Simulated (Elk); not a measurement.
# HfS2: what the settings do to the optical spectrum

Aim: to see which settings the spectrum of HfS2 depends on, and what each costs.

Program: Elk 11.2.3 (patched build). Level of theory: DFT, PBE, all-electron APW+lo, Dirac cores, scalar-relativistic bands, independent-particle optical response without local fields. Results are calculated unless marked as measured.

## 1. The structure

Symmetry: P-3m1, No. 164, trigonal system. The conventional cell has a = 3.640 Å, b = 3.640 Å, c = 6.056 Å, α = 90.00°, β = 90.00°, γ = 120.00°. Nearest to Hf lie 6 S at 2.54 Å. Nearest to S lie 3 Hf at 2.54 Å. Farther neighbours and most contacts between anions are not listed.

## 2. Ground state

The self-consistent density comes first; it also tells whether there is a gap, which decides the occupations and the need for a Drude term.

This step: DFT, PBE, all-electron APW+lo, Dirac cores, scalar-relativistic bands, ground state (Elk 11.2.3 (patched build)).

Contents of elk.in:

```
tasks
  0
  120

xctype
  20

nempty
  14

lorbcnd
  .true.

rgkmax
  7.0

swidth
  0.0018375

maxscl
  100

epsengy
  1e-05

sppath
  './'

avec
  6.877968485784 0.000000000000 0.000000000000
  -3.438984242892 5.956495435118 0.000000000000
  0.000000000000 0.000000000000 11.443354598862

atoms
  2
  'Hf.in'
  1
  0.000000000000 0.000000000000 0.000000000000   0.000 0.000 0.000
  'S.in'
  2
  0.333333333333 0.666666666667 0.236047950000   0.000 0.000 0.000
  0.666666666667 0.333333333333 0.763952050000   0.000 0.000 0.000

ngridk
  10 10 5
```

On the command line:

```
> OMP_NUM_THREADS=4 elk
```

Numbers of over 12 decimals in the logs are rounded to 6 here.

The program printed:

```text
┌─────────────────────────┐
│ Elk code version 11.2.3 │
└─────────────────────────┘

All units are atomic (Hartree, Bohr, etc.)

┌─────────────────────────────────────────────────┐
│ Ground-state run starting from atomic densities │
└─────────────────────────────────────────────────┘

Lattice vectors :
   6.877968486       0.000000000       0.000000000
  -3.438984243       5.956495435       0.000000000
   0.000000000       0.000000000       11.44335460

Reciprocal lattice vectors :
  0.9135234219      0.5274229936      -0.000000000
[...]
muffin-tins (core leakage)
  species : 1 (Hf)
[...]
species : 2 (S)
   atom 1                    :    14.26056849     (  0.1462616025E-03)
   atom 2                    :    14.26056849     (  0.1462616025E-03)
 total in muffin-tins        :    98.57871156
 total calculated charge     :    103.9981798
 total charge                :    104.0000000
 error                       :   0.1820216579E-02

┌──────────────────────────────┐
│ Self-consistent loop stopped │
└──────────────────────────────┘

Warning : core states of species 2 leak from the muffin-tin :   0.1462616025E-03

Wrote STATE.OUT
[key lines of the parts left out:]
total energy                :     -15896.398294908
```

It took 20 s on 4 threads of Arm Neoverse V2, shared host; peak memory 0.17 GiB.

Numbers from this step:

| Property | Result |
| --- | --- |
| total energy | -15896 Ha |
| Fermi energy | 4.989 eV |
| DOS at the Fermi level | 1.15e-5 states/eV/cell |
| gap on the k-mesh | 1.199 eV |
| direct gap on the mesh | 1.947 eV |

There is a gap, 1.20 eV on this mesh (points off the mesh can give less), so no carriers' term is needed.

## 3. Independent particles

The spectrum is a sum over vertical transitions between filled and empty bands at the fixed density, so many empty bands are needed.

This step: DFT, PBE, all-electron APW+lo, Dirac cores, scalar-relativistic bands, independent-particle optical response without local fields (Elk 11.2.3 (patched build)).

elk.in, as its differences from that of step 2:

```diff
@@ -1,4 +1,7 @@
 tasks
-  0
-  120
+  121
+
+optcomp
+  1 1
+  3 3
 
@@ -17,9 +20,7 @@
 swidth
-  0.0018375
+  0.0036749
 
-maxscl
-  100
-
-epsengy
-  1e-05
+wplot
+  400 100 0
+  0.0 0.80849
```

On the command line:

```
> OMP_NUM_THREADS=4 elk
```

The program printed:

```text
┌─────────────────────────────────┐
│ Elk code version 11.2.3 started │
└─────────────────────────────────┘

Info(readinput): the functional depends on the density's gradient
 muffin-tin radial points multiplied by    2.00000
 (not where nrmtscf is given)

┌────────────────────┐
│ Current task : 121 │
└────────────────────┘
Info(checkmt): changed muffin-tin radius of species 1 (Hf) from   2.8000 to   2.6615
Info(checkmt): changed muffin-tin radius of species 2 (S) from   2.2000 to   2.0912

Info(dielectric):
 dielectric tensor written to EPSILON_ij.OUT
 optical conductivity written to SIGMA_ij.OUT
 for components
  i = 1, j = 1
  i = 3, j = 3

┌──────────────────┐
│ Elk code stopped │
└──────────────────┘
```

Run time: 3.2 s. Hardware: 4 threads; peak memory 0.04 GiB; 13 s of CPU time.

This step gave:

| Quantity | Value |
| --- | --- |
| electronic dielectric constant ε∞, mean over x, y and z (by symmetry where fewer were run) | 9.235 |
| main peak of Im epsilon, first axis | 2.482 eV |
| centre of weight of the strongest loss peak in the window | 19.41 eV |

The Im ε has structure finer than the step of the table below, so its rows give means over 1 eV, whole bins alone (the curve runs from 0 to 21.9 eV). Peaks (eV: height): E ∥ x 2.5: 22.3, 3.2: 10.5, 6.3: 9.79; E ∥ z 2.5: 5.97, 3.4: 5.06, 6.0: 8.59, 6.8: 7.53, 8.4: 7.52, 8.8: 8.66, 13.9: 2.79.

Values under the direct gap are tails of Lorentzian lines. Table of Im ε by photon energy; means over each step:

```
photon energy (eV)  E ∥ x  E ∥ z
                 1  0.282  0.118
                 2   7.49   2.57
                 3   11.7   3.77
                 4   3.79   3.32
                 5   5.73   4.06
                 6   8.89   6.82
                 7   7.27   6.70
                 8   4.58   6.69
                 9   3.87   6.72
                10   3.36   3.15
                11   2.05   2.08
                12   1.77   1.75
                13   1.84   2.04
                14   1.62   2.19
                15   1.29   1.14
                16  0.901  0.898
                17  0.532  0.599
                18  0.383  0.490
                19  0.256  0.319
                20  0.196  0.201
                21  0.164  0.183
```

## 4. RPA with local fields

Local fields let the induced charge screen the field inside the cell, which as a rule lowers ε, most along directions where the density is uneven.

This step: DFT, PBE, all-electron APW+lo, Dirac cores, scalar-relativistic bands, RPA, optical limit (Elk 11.2.3 (patched build)).

elk.in, as its differences from that of step 3:

```diff
@@ -1,3 +1,9 @@
 tasks
-  121
+  320
+
+fxctype
+  1
+
+gmaxrf
+  2.2
```

On the command line:

```
> OMP_NUM_THREADS=4 elk
```

The program printed:

```text
┌─────────────────────────────────┐
│ Elk code version 11.2.3 started │
└─────────────────────────────────┘

Info(readinput): the functional depends on the density's gradient
 muffin-tin radial points multiplied by    2.00000
 (not where nrmtscf is given)

┌────────────────────┐
│ Current task : 320 │
└────────────────────┘
Info(checkmt): changed muffin-tin radius of species 1 (Hf) from   2.8000 to   2.6615
Info(checkmt): changed muffin-tin radius of species 2 (S) from   2.2000 to   2.0912

Info(tddftlr):
 Dielectric tensor written to EPSILON_TDDFT_ij.OUT
 Inverse written to EPSINV_TDDFT_ij.OUT
 Macroscopic part written to EPSM_TDDFT_ij.OUT
 for components
  i = 1, j = 1
  i = 3, j = 3

 Faraday angle parameters Δδ and Δβ written to FARADAY.OUT
 MOKE Kerr angle written to KERR_TDDFT.OUT
 Magnetic linear dichroism (MLD) spectrum written to MLD.OUT

 Note that the q-vector is zero and therefore the head of the
 tensor is a 3 × 3 matrix and the wings are 3 × ngrf matrices

┌──────────────────┐
│ Elk code stopped │
└──────────────────┘
```

It took 11 min on 4 threads; peak memory 0.26 GiB; 40 min of CPU time.

Read-outs, printed or worked out from the files:

```
electronic dielectric constant ε∞, mean over x, y and z (by symmetry where fewer were run) : 7.640
main peak of Im epsilon, first axis                                                        : 2.594 eV
```

The runs together, line E ∥ x. Im ε, E ∥ x against photon energy; read off at these points:

```
photon energy (eV)  base run  RPA with local fields
              0.00         0                      -
              0.50    0.0949                 0.0813
              1.00     0.244                  0.208
              1.50     0.645                  0.537
              2.00      5.04                   3.95
              2.50      22.2                   18.8
              2.59      21.9                   19.6
              3.00      6.71                   5.83
              3.25      10.4                   9.59
              3.41      9.52                   9.95
              3.50      7.69                   8.81
              4.00      2.90                   2.91
              4.50      4.57                   4.19
              5.00      5.63                   4.63
              5.50      9.01                   7.27
              6.00      8.86                   7.43
              6.33      9.75                   8.73
              6.50      8.34                   7.64
              7.00      7.17                   6.83
              7.50      5.25                   5.47
              8.00      4.48                   4.38
              8.50      4.10                   3.86
              9.00      3.75                   3.62
              9.50      3.95                   3.65
             10.00      3.45                   3.34
             10.50      2.78                   2.55
             11.00      1.89                   1.70
             11.50      1.54                   1.11
             12.00      1.90                   1.37
             12.50      1.88                   1.23
             13.00      1.96                   1.39
             13.50      1.89                   1.40
             14.00      1.62                   1.43
             14.50      1.18                   1.03
             15.00      1.27                   1.15
             15.50      1.08                   1.23
             16.00      1.01                  0.995
             16.50     0.597                  0.853
             17.00     0.505                  0.656
             17.50     0.503                  0.664
             18.00     0.359                  0.664
             18.50     0.291                  0.544
             19.00     0.229                  0.456
             19.50     0.233                  0.446
             20.00     0.206                  0.410
             20.50     0.156                  0.321
             21.00     0.169                  0.347
             21.50     0.169                  0.328
```

ε∞ goes from 9.23 to 7.64 and the main peak goes from 2.48 to 2.59 eV, at 29 times the base run's time with the bands' step included (this step alone took 11 min, against 3.2 s).

## 5. ALDA kernel

ALDA on top of RPA lets exchange and correlation respond too.

This step: DFT, PBE, all-electron APW+lo, Dirac cores, scalar-relativistic bands, linear-response TDDFT with the ALDA kernel, optical limit (Elk 11.2.3 (patched build)).

elk.in, as its differences from that of step 4:

```diff
@@ -4,3 +4,3 @@
 fxctype
-  1
+  3
```

On the command line:

```
> OMP_NUM_THREADS=4 elk
```

The program printed:

```text
┌─────────────────────────────────┐
│ Elk code version 11.2.3 started │
└─────────────────────────────────┘

Info(readinput): the functional depends on the density's gradient
 muffin-tin radial points multiplied by    2.00000
 (not where nrmtscf is given)

┌────────────────────┐
│ Current task : 320 │
└────────────────────┘
Info(checkmt): changed muffin-tin radius of species 1 (Hf) from   2.8000 to   2.6615
Info(checkmt): changed muffin-tin radius of species 2 (S) from   2.2000 to   2.0912

Info(tddftlr):
 Dielectric tensor written to EPSILON_TDDFT_ij.OUT
 Inverse written to EPSINV_TDDFT_ij.OUT
 Macroscopic part written to EPSM_TDDFT_ij.OUT
 for components
  i = 1, j = 1
  i = 3, j = 3

 Faraday angle parameters Δδ and Δβ written to FARADAY.OUT
 MOKE Kerr angle written to KERR_TDDFT.OUT
 Magnetic linear dichroism (MLD) spectrum written to MLD.OUT

 Note that the q-vector is zero and therefore the head of the
 tensor is a 3 × 3 matrix and the wings are 3 × ngrf matrices

┌──────────────────┐
│ Elk code stopped │
└──────────────────┘
```

It took 10 min on 4 threads; peak memory 0.26 GiB.

Numbers from this step:

| Item | Value |
| --- | --- |
| electronic dielectric constant ε∞, mean over x, y and z (by symmetry where fewer were run) | 7.986 |
| main peak of Im epsilon, first axis | 2.575 eV |

The Im ε, E ∥ x has structure finer than the step of the table below, so its rows give means over 0.5 eV, whole bins alone (the curve runs from 0.0550 to 21.9 eV). Peaks (eV: height): RPA with local fields 2.59: 19.7, 3.41: 9.95, 6.33: 8.74; ALDA kernel 2.59: 20.4, 3.25: 9.70, 6.33: 9.92.

The runs together, line E ∥ x. Table of Im ε, E ∥ x by photon energy; means over each step:

```
photon energy (eV)  RPA with local fields  ALDA kernel
               0.5                 0.0830       0.0874
               1.0                  0.215        0.226
               1.5                  0.590        0.627
               2.0                   4.14         4.49
               2.5                   16.5         17.4
               3.0                   7.96         8.09
               3.5                   7.46         7.02
               4.0                   3.05         3.01
               4.5                   3.87         4.05
               5.0                   4.49         5.10
               5.5                   6.89         8.19
               6.0                   7.21         8.54
               6.5                   8.11         9.05
               7.0                   7.17         7.46
               7.5                   5.46         5.39
               8.0                   4.46         4.62
               8.5                   4.18         4.36
               9.0                   3.71         3.71
               9.5                   3.36         3.32
              10.0                   3.19         3.03
              10.5                   2.62         2.43
              11.0                   1.79         1.62
              11.5                   1.13         1.10
              12.0                   1.29         1.30
              12.5                   1.21         1.27
              13.0                   1.34         1.41
              13.5                   1.37         1.44
              14.0                   1.42         1.46
              14.5                   1.16         1.18
              15.0                   1.19         1.22
              15.5                   1.21         1.23
              16.0                   1.03         1.05
              16.5                  0.883        0.874
              17.0                  0.688        0.676
              17.5                  0.674        0.662
              18.0                  0.648        0.607
              18.5                  0.559        0.502
              19.0                  0.477        0.424
              19.5                  0.439        0.395
              20.0                  0.398        0.359
              20.5                  0.336        0.299
              21.0                  0.343        0.305
              21.5                  0.317        0.279
```

Against “RPA with local fields”: ε∞ goes from 7.64 to 7.99 and the main peak goes from 2.59 to 2.57 eV, at about the same cost with the bands' step included (this step alone took 10 min, against 11 min).

## 6. The ladder

Times include the step that made the bands; memory is that of the last step alone.

Times are for 4 threads of Arm Neoverse V2, shared host. The runs compared:

```
no.                    run  electronic dielectric constant ε∞, mean over x, y and z (by symmetry where fewer were run)  main peak of Im epsilon, first axis (eV)    time  memory (GiB)
  1  independent particles                                                                                       9.235                                     2.482    23 s          0.04
  2  RPA with local fields                                                                                       7.640                                     2.594  11 min          0.26
  3            ALDA kernel                                                                                       7.986                                     2.575  11 min          0.26
```

## 7. Summary of results

```json
{
  "electronic dielectric constant ε∞, mean over x, y and z (by symmetry where fewer were run) (independent particles)": "9.23",
  "main peak of Im epsilon, first axis": "2.48 eV",
  "centre of weight of the strongest loss peak in the window, first axis": "19.4 eV"
}
```

In words: ε∞ moves most in “RPA with local fields” (-17 %) and “ALDA kernel, local fields included” (-14 %). On the mesh the gap is 1.20 eV and the least direct gap 1.95 eV, so on this mesh the band edges lie at different points. Across the runs of step 6 the electronic dielectric constant ε∞, mean over x, y and z (by symmetry where fewer were run) runs from 7.64 (RPA with local fields) to 9.23 (independent particles), while the wall time spans a factor of 29. In the base spectrum excitons and phonon-assisted transitions are missing, and so are local fields; PBE gaps are as a rule too small, which pulls the onset down and ε∞ up. Spin-orbit coupling is left out although heavy atoms are present. The sum runs over mesh points, so small or evenly spaced maxima can still be ripples of the mesh. The mesh misses the corner K of the hexagonal zone, so gaps read from it can be too wide where band edges lie there.

[Machine, clock and banner lines and Python warnings are left out of the logs.]

[Logs are printed without paths, hosts, clocks, repeated set-up lines and the standing remarks that a program may print on its own settings, such as how far it seeks lower states.]

[Hosts, paths, dates, database ids (printed as entryN), source tags and the programs' standing remarks are cut or masked in the printed files.]
